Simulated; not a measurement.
# The substitutional impurity Ta_Mg in MgF2 (P4_2/mnm) at charge +2, part 2 of 2

One charge state (+2) of a substitutional impurity in MgF2 (P4_2/mnm), run in a cell of 72 host atoms with 1 Mg taken out and 1 Ta put in.

Plane-wave PAW DFT, PBEsol; relaxation and single points of a defect supercell at fixed charge in a uniform background.

So far: The structure; Relaxing the atoms, PBEsol.

## Step 3: Single point on the relaxed structure

Level of this step: plane-wave PAW DFT, PBEsol; single point of a charged defect supercell on the structure relaxed with PBEsol; PAW set soft_1.

Defect states can disperse in a cell of this size, so the energy is taken again at a 2×2×2 shifted mesh, on the relaxed structure. This run also reports how far each state near the gap is spread, and the spin density at the nuclei.

The sampling is now a 2×2×2 shifted mesh.

Input file qp2_M1.point/input.yaml:

```yaml
crystal:
  checkpoint: "../qp2_M1.relax.run"
  host: checkpoint
total_charge: 2
basis:
  ecutwfc: 420
  xc_grid: 2
hamiltonian:
  xc: pbesol
  pseudopotentials: { kind: paw, paw: { folder: soft_1 }, xc_functional: pbe }
kpoints:
  mp_grid: { grid: [2, 2, 2], shift: [0.5, 0.5, 0.5] }
magnetization:
  spin_polarized: true
  initial_magnetization: 1
  spin_locking: { lock_magnetization: hard }
scf:
  occupations: { method: fermi_dirac, width: 0.01 }
  max_iter: 60
output:
  forces: true
  eigenvalues: true
  charged_corrections:
    epsilon: [2.03, 2.03, 2.06]
    static_epsilon: [5.73, 5.73, 4.84]
    defect_position: [0.5, 0.5, 0.666667]
  eigenstates: { localisation: true }
  populations: true
  efg: {}
  band_densities: [{ bands: [v1, v1] }, { bands: [c1, c1] }]
  write_density: true
  write_potential: true
  volumetric_format: npy
checkpoint:
  read: "../qp2_M1.relax.run"
  write: "../qp2_M1.point.run"
  compress: false
  write_wavefunctions: false
  write_every: 100000
```

The run is started by

```sh
dft run input.yaml --threads 4 --pin off --max-ram 15073MiB --backend cpu --events-out ev --progress --plain --runs-dir out
```

Numbers of over 12 decimals in the logs are rounded to 6 here.

The log of the run:

```text
[...]
Warning: at least one further symmetry operation maps every atom of the structure, as the run holds it, onto an atom to within 2.33e-5 (fractional), and is not used: no operation is sought that the atoms, as the run holds them, miss by more than 2.00e-5, [...]
crystal.checkpoint: the structure is that of <dir>, a `relax` run, at its step 5: its result, under pbesol at a charge of 2 e; 72 atoms read, 0 with a starting moment; crystal.structure_sha256 for this input is
Ta: output.efg is read without spin–orbit coupling, which moves field gradients at and beside such atoms by some per cent and up to a factor of two; PAW files take it under magnetization.noncollinear and magnetization.spin_orbit
[...]
Crystal: 72 atoms, lattice volume = 791.292 Å³
Basis set: ecut = 420 eV, 15483 PW (Γ), exchange–correlation on 128×128×128 points (8 copies of the dense FFT grid, shifted against one another)
Bands: 361, of which v1, the nominal top of the filled ones, is band 289 counted from 1 (288 counted from 0)
Symmetry: 1 space group operations
[...]
k-points: 4 of 8 (time reversal used)
[...]
Starting moments: Σ|m| = 1 μB on 72 of 72 sites; this step starts from the density that it was given
[...]
iter 1 solved again at ethr=2.40e-8 eV; its pass at ethr=3.10e-3 eV (dr2=1.39e-4 eV) is discarded
[...]
SCF iter   3: F=-92334.993409 eV  HF=-92334.993409 eV  |F-HF|=5.60e-9  |Δ(HF+E_count)|=   9.37e-7  Δρ=1.37e-6 (↑1.37e-6 ↓1.15e-6)  dr2=2.14e-8  dr2_m=8.21e-10  M=1.000 μB ∫|m|=1.076 μB  ethr=1.73e-11  ⟨swp⟩=8.0  Hψ=19099  notcnv=0
SCF 1 converged in 3 iterations: F = -92334.993409 eV  dr2 = 2.14e-8
[...]
SCF converged after 3 iterations
Magnetization: 1.0000 μB (289.0000 up, 288.0000 down)
Absolute magnetization: 1.0803 μB (∫|ρ↑−ρ↓|, with the PAW one-centre terms)
[...]
Per-site moments (μB) at R_I (Å): [(2.324874359162533e-6, 0.818959), (6.936350580214693e-7, 0.811774), (0.00010554, 0.817668), [... 69 left out ...]
Free energy (F): -92334.993409 eV
[...]
Internal energy: -92334.993409 eV  (E = F + TS)
E sigma→0 (E₀):  -92334.993409 eV
Fermi energy:    6.805626 (↑ 6.805626, ↓ 5.007111) eV
[...]
--- Forces (eV/Å), atoms counted from 1 ---
  atom   1  Mg     0.00066262     0.00083582     0.00010924
  atom   2  Mg    -0.00003533    -0.00015863    -0.00006901
  [... 12 atoms left out ...]
  atom  15  F     -0.00045946    -0.00033648    -0.00033590
  [... 12 atoms left out ...]
  atom  28  F     -0.00092929     0.00025401    -0.00180763
  [... 5 atoms left out ...]
  atom  34  F      0.00045724     0.00036365     0.00134520
  [... 13 atoms left out ...]
  atom  48  F     -0.00024810    -0.00078475    -0.00154009
  [... 2 atoms left out ...]
  atom  51  F     -0.00084663     0.00019055    -0.00011480
  [... 2 atoms left out ...]
  atom  54  F      0.00111273    -0.00046244     0.00190462
  [... 1 atom left out ...]
  atom  56  Mg     0.00003035    -0.00046531     0.00350957
  [... 5 atoms left out ...]
  atom  62  Mg    -0.00000269     0.00027090    -0.00318552
  [... 5 atoms left out ...]
  atom  68  Ta     0.00005672    -0.00013803    -0.00033695
  [... 2 atoms left out ...]
  atom  71  F      0.00075945     0.00048345     0.00029784
  [... 1 atom left out ...]
  max |Σ_I F_I| component: 1.16e-5 eV/Å
--- PAW observables at the nuclei: V_zz in 10²¹ V/m², potentials from the cell's mean, atoms counted from 1 ---
  [... 28 lines on atoms farther from the defect left out ...]
  atom  15  F  V_zz =    +4.606074   η = 0.8450   by run symmetry: allowed
            electrostatic potential = -733.594217 V   contact ρ = 3116.250789 e/Å³   contact ρ_s (e/Å³): all electrons -0.004855, valence -0.022509
  [... 24 lines on atoms farther from the defect left out ...]
  atom  28  F  V_zz =    +5.755936   η = 0.3509   by run symmetry: allowed
[...]
atom  34  F  V_zz =    +5.756490   η = 0.3512   by run symmetry: allowed
[...]
atom  48  F  V_zz =    +5.757226   η = 0.3509   by run symmetry: allowed
[...]
atom  51  F  V_zz =    -4.201917   η = 0.3087   by run symmetry: allowed
[...]
atom  54  F  V_zz =    +5.755940   η = 0.3509   by run symmetry: allowed
[...]
atom  56  Mg V_zz =    +0.616387   η = 0.7994   by run symmetry: allowed
[...]
atom  62  Mg V_zz =    +0.616428   η = 0.7997   by run symmetry: allowed
[...]
atom  68  Ta V_zz =   -17.201064   η = 0.9811   by run symmetry: allowed
[...]
atom  71  F  V_zz =    +4.606016   η = 0.8448   by run symmetry: allowed
[...]
F Makov-Payne    = n/a  (the rows are of the electrons' constant alone; dft place-levels tells what screens the charge)
[...]
--- Band table (eV; the first three rows and the last of 8) ---
[...]
[... further k-points left out ...]
--- Löwdin populations: 72 sites ---
  site symbol       q [e]    m [muB]
     0     Mg      8.3402     0.0000
     1     Mg      8.3388     0.0000
  [... 12 atoms left out ...]
    14      F      7.4754    -0.0091
  [... 12 atoms left out ...]
    27      F      7.5355     0.0186
  [... 5 atoms left out ...]
    33      F      7.5355     0.0186
  [... 13 atoms left out ...]
    47      F      7.5355     0.0186
  [... 2 atoms left out ...]
    50      F      7.7706     0.0013
  [... 2 atoms left out ...]
    53      F      7.5355     0.0186
  [... 1 atom left out ...]
    55     Mg      8.3416     0.0057
  [... 5 atoms left out ...]
    61     Mg      8.3416     0.0057
  [... 5 atoms left out ...]
    67     Ta     11.2437     0.9081
  [... 2 atoms left out ...]
    70      F      7.4753    -0.0091
  [... 1 atom left out ...]
  spilling = 0.004164 (of n_electrons = 577.000000)
--- Band densities, each state counted as filled ---
  window                                       electrons  max residual (eV)  cut levels
  bands: [v1, v1]                    1.000000 + 1.000000             8.8e-5           0
  bands: [c1, c1]                    1.000000 + 1.000000             3.3e-5           0
```

Elapsed: 2.6 min, on 4 threads of Intel Xeon Platinum 8259CL at 2.50GHz (Skylake/Cascade Lake), shared host; peak memory 5.5 GiB.

In the SCF lines HF is the Harris–Foulkes energy and dr2 the Hartree energy of the density residual, in eV; the loop may stop once dr2 is under the threshold and the program's other checks hold. Hψ counts applications of the Hamiltonian.

Under PBEsol at a 2×2×2 shifted mesh the largest force component on this structure is 0.00 eV/Å.

From eigenstates.tsv, first k-point; energies on the run's zero. The participation number counts the atoms that a state is spread over, of 72; bands count from 0.

```tsv
spin	band	energy (eV)	occupation	participation	largest share on	share
down	282	2.263	1.00	12.7	F40	0.16
down	283	2.280	1.00	14.8	F24	0.15
down	284	2.303	1.00	30.7	F17	0.05
down	285	2.355	1.00	18.0	F6	0.10
down	286	2.410	1.00	16.9	F4	0.09
down	287	2.552	1.00	27.9	F24	0.06
down	288	7.460	0.00	2.3	Ta68	0.64
down	289	7.578	0.00	2.2	Ta68	0.66
down	290	7.920	0.00	2.2	Ta68	0.66
down	291	9.928	0.00	62.6	F15	0.03
down	292	11.057	0.00	5.3	Ta68	0.41
up	283	2.280	1.00	14.9	F24	0.15
up	284	2.302	1.00	30.6	F17	0.05
up	285	2.355	1.00	18.0	F6	0.10
up	286	2.410	1.00	16.9	F4	0.09
up	287	2.552	1.00	27.9	F24	0.06
up	288	6.532	1.00	2.2	Ta68	0.66
up	289	7.080	0.00	2.2	Ta68	0.66
up	290	7.121	0.00	2.3	Ta68	0.64
up	291	9.874	0.00	57.3	Ta68	0.04
up	292	10.838	0.00	3.5	Ta68	0.51
up	293	11.014	0.00	44.7	Ta68	0.07
```

Under PBEsol at the first k-point of a 2×2×2 shifted mesh, the highest filled state is spin up, spread over 2 of 72 atoms, and the lowest empty one, 0.55 eV above it, is spin up, spread over 2 of 72 atoms.

Löwdin populations of the atoms near the centre, and their excess over far atoms of the same element, which can also hold differences between inequivalent host sites (the log counts sites from 0):

```tsv
atom	distance from the centre (Å)	electrons	excess
Ta68	0.01	11.244	-
F71	1.93	7.475	-0.298
F15	1.93	7.475	-0.298
F48	2.00	7.536	-0.238
F28	2.00	7.536	-0.238
F54	2.01	7.535	-0.238
F34	2.01	7.536	-0.238
Mg62	3.16	8.342	0.002
```

The largest moments in the atoms' spheres: Ta68 0.37, F54 0.02, F28 0.02, F48 0.02, F34 0.02, F71 -0.01 μB.

Contact couplings A = (2/3) μ0 ge μB gN μN ρs / (2S h), for each element's most abundant magnetic isotope:

```tsv
atom	isotope	distance from the centre (Å)	contact spin density (e/Å³)	A (MHz)
Ta68	181Ta	0.01	0.881	70.8
F48	19F	2.00	0.0143	8.9
F54	19F	2.01	0.0143	8.9
F34	19F	2.01	0.0143	8.9
F28	19F	2.00	0.0143	8.9
F33	19F	3.46	0.0114	7.1
F35	19F	3.46	0.0114	7.1
F53	19F	3.45	0.0114	7.1
F51	19F	3.45	0.0114	7.1
F22	19F	4.77	0.00595	3.7
```

Spin density in the ab plane at fractional z = 0.667, through the centre, with atoms of Mg and F and Ta within 0.45 Å of it.

Ten even steps from '0' (-0.02 e/Å³) to '9' (0.46 e/Å³), each cell a mean:
```
00000000000000000000000000
00000000000000000000000000
00000000000000000000000000
00000000000000000000000000
00000000000000000000000000
00000000000000000000000000
00000000000000000000000000
00000000000000000000000000
00000000001221000000000000
00000000013651000000000000
00000000014971000000000000
00000000012421111000000000
00000000000002762100000000
00000000000004962100000000
00000000000002321000000000
00000000000001110000000000
00000000000000000000000000
00000000000000000000000000
00000000000000000000000000
00000000000000000000000000
00000000000000000000000000
00000000000000000000000000
00000000000000000000000000
00000000000000000000000000
```
Columns run along a (9.3 Å), rows up along b (9.3 Å). Atoms in or near the plane, at fractional coordinates: Mg at (0.00, 0.00), F at (0.35, 0.35), F at (0.15, 0.15), Mg at (0.00, 0.50), F at (0.35, 0.84), F at (0.16, 0.65), Mg at (0.50, 0.00), F at (0.84, 0.35), F at (0.65, 0.16), Ta at (0.50, 0.50), F at (0.85, 0.85), F at (0.65, 0.65).

Valence density in the ab plane at fractional z = 0.667, through the centre, with atoms of Mg and F and Ta within 0.45 Å of it. It is the smooth field of the valence electrons, not physical close to the nuclei.

Values in e/Å³, 13 rows by 16 columns, each cell a mean:
```
 6  0  0  0  0  0  0  4  6  0  0  0  0  0  0  3
 0  0  0  0  1  6  4  0  0  0  0  0  1  7  3  0
 0  0  0  0  1  5  3  0  0  0  0  0  1  4  2  0
 0  0  2  1  0  0  0  0  0  1  2  1  0  0  0  0
 0  1  9  4  0  0  0  0  0  3  9  3  0  0  0  0
 3  0  1  1  0  0  0  2  3  1  1  0  0  0  0  2
14  1  0  0  0  0  1  4  4  2  0  0  0  0  0  8
 1  0  0  0  0  3  2  1  2  1  0  0  1  3  1  0
 0  0  0  0  1  8  5  0  0  0  0  0  2  9  3  0
 0  0  0  0  0  1  0  0  0  0  1  0  0  1  0  0
 0  1  7  3  0  0  0  0  0  2  8  2  0  0  0  0
 0  1  5  2  0  0  0  0  0  1  4  1  0  0  0  0
12  1  0  0  0  0  0  7 11  1  0  0  0  0  0  6
```
Columns run along a (9.3 Å), rows up along b (9.3 Å). Atoms in or near the plane, at fractional coordinates: Mg at (0.00, 0.00), F at (0.35, 0.35), F at (0.15, 0.15), Mg at (0.00, 0.50), F at (0.35, 0.84), F at (0.16, 0.65), Mg at (0.50, 0.00), F at (0.84, 0.35), F at (0.65, 0.16), Ta at (0.50, 0.50), F at (0.85, 0.85), F at (0.65, 0.65).

Electrostatic potential energy in the ab plane at fractional z = 0.667, through the centre, with atoms of Mg and F and Ta within 0.45 Å of it. With pseudopotentials it is smooth inside the atoms' cores, unlike the true potential.

Ten even steps from '0' (-56 eV) to '9' (11 eV), each cell a mean:
```
02799999998500279999999850
57899999988865789999988886
89999998535888999999843588
99999997323899999999622489
99999998435999999999844699
99999999889999999999998999
99987899999999997789999999
99842489999999963259999999
99732489999888852249999999
78865799998755664479999987
14899999997411257899999862
01699999986200047999999840
02799999986300158999999850
57899999866533478999987885
89999998423777789999733588
99999997313788999999622499
99999998546999999999854799
99999999999999999999999999
99976899999999996689999999
99732499999999962259999999
99632499999999963259999999
78865899999887886689999988
14899999998621489999999862
01699999998400179999999840
```
Columns run along a (9.3 Å; values clipped at the 3rd and 97th percentile), rows up along b (9.3 Å). Atoms in or near the plane, at fractional coordinates: Mg at (0.00, 0.00), F at (0.35, 0.35), F at (0.15, 0.15), Mg at (0.00, 0.50), F at (0.35, 0.84), F at (0.16, 0.65), Mg at (0.50, 0.00), F at (0.84, 0.35), F at (0.65, 0.16), Ta at (0.50, 0.50), F at (0.85, 0.85), F at (0.65, 0.65).

From the caveats of place-levels on the PBEsol run of this state at a 2×2×2 shifted mesh, each cut to its opening words:

- charge +2 (1 μB): it parts from the run at its places by a charge that spreads by about 2 Å along one vector (1.6 Å or more is wide), by its potential at epsilon [2.03, 2.03, [...]
- charge +2 (1 μB): its alignment with the host at atomic sites is doubtful: the mean over the far sites moves by +0.1293 eV from their farther parts to their nearer, more than [...]
- charge +2 (1 μB): its displacements don't fall off away from the defect: farther atoms stand 0.033 Å off the host's places
- charge +2 (1 μB): flagged: stability check not made

## Step 4: Results

```json
{
  "charge": "+2",
  "total moment": "1.00 μB, locked in the input",
  "energy gained in the first finished relaxation of this state as set up": "2.35 eV, from the randomly displaced start",
  "largest displacement from the ideal sites": "0.15 Å",
  "neighbours of Ta68": "F 1.93, F 1.93, F 2.00, F 2.00, F 2.00, F 2.00 Å",
  "correction by place-levels, image charge and alignment (PBEsol)": "2.13 eV",
  "move of Ta68 off its site": "0.00 Å",
  "highest filled state at the first k-point": "spin up, spread over 2 of 72 atoms",
  "lowest empty state at the first k-point": "0.55 eV above it, spin up, spread over 2 of 72 atoms",
  "largest contact hyperfine coupling": "71 MHz (181Ta, Ta68)"
}
```

At charge +2 the cell relaxes by 2.35 eV from its start (a figure that depends in part on that start) in its first finished relaxation; after the last one (PBEsol) atoms stand up to 0.15 Å from the ideal sites; at the first k-point the highest filled state is spread over 2 of 72 atoms and the lowest empty one lies 0.55 eV above it. place-levels (PBEsol) holds charge +2 at 1 μB, and puts (+2/+1) at 3.87 eV above the valence top, with a gap of 6.89 eV. The energy fell by 2.345 eV from the randomly displaced start; against the sites as typed, Mg67 ends farthest off, by 0.15 Å, once the mean shift is taken out. Against a neutral run at the same places, place-levels reads the difference in charge as wide (2.03 Å where it is widest against the cell, wide from 1.61 Å); the carrier so read can be that of either run. Limits: PBEsol makes the gap too small and tends to spread out bound carriers; spin–orbit coupling, which can matter with heavy atoms, is left out.

[Logs are printed without paths, hosts, clocks, repeated set-up lines and the standing remarks that a program may print on its own settings, such as how far it seeks lower states.]

[Hosts, paths, dates, database ids (printed as entryN), source tags and the programs' standing remarks are cut or masked in the printed files.]

[A defect's name tells the site on which it was built; relaxed atoms can leave that site.]

[For some hosts the program warned that the k-mesh of the response run may be too coarse for force constants and the static dielectric constant; such warnings are not shown here.]
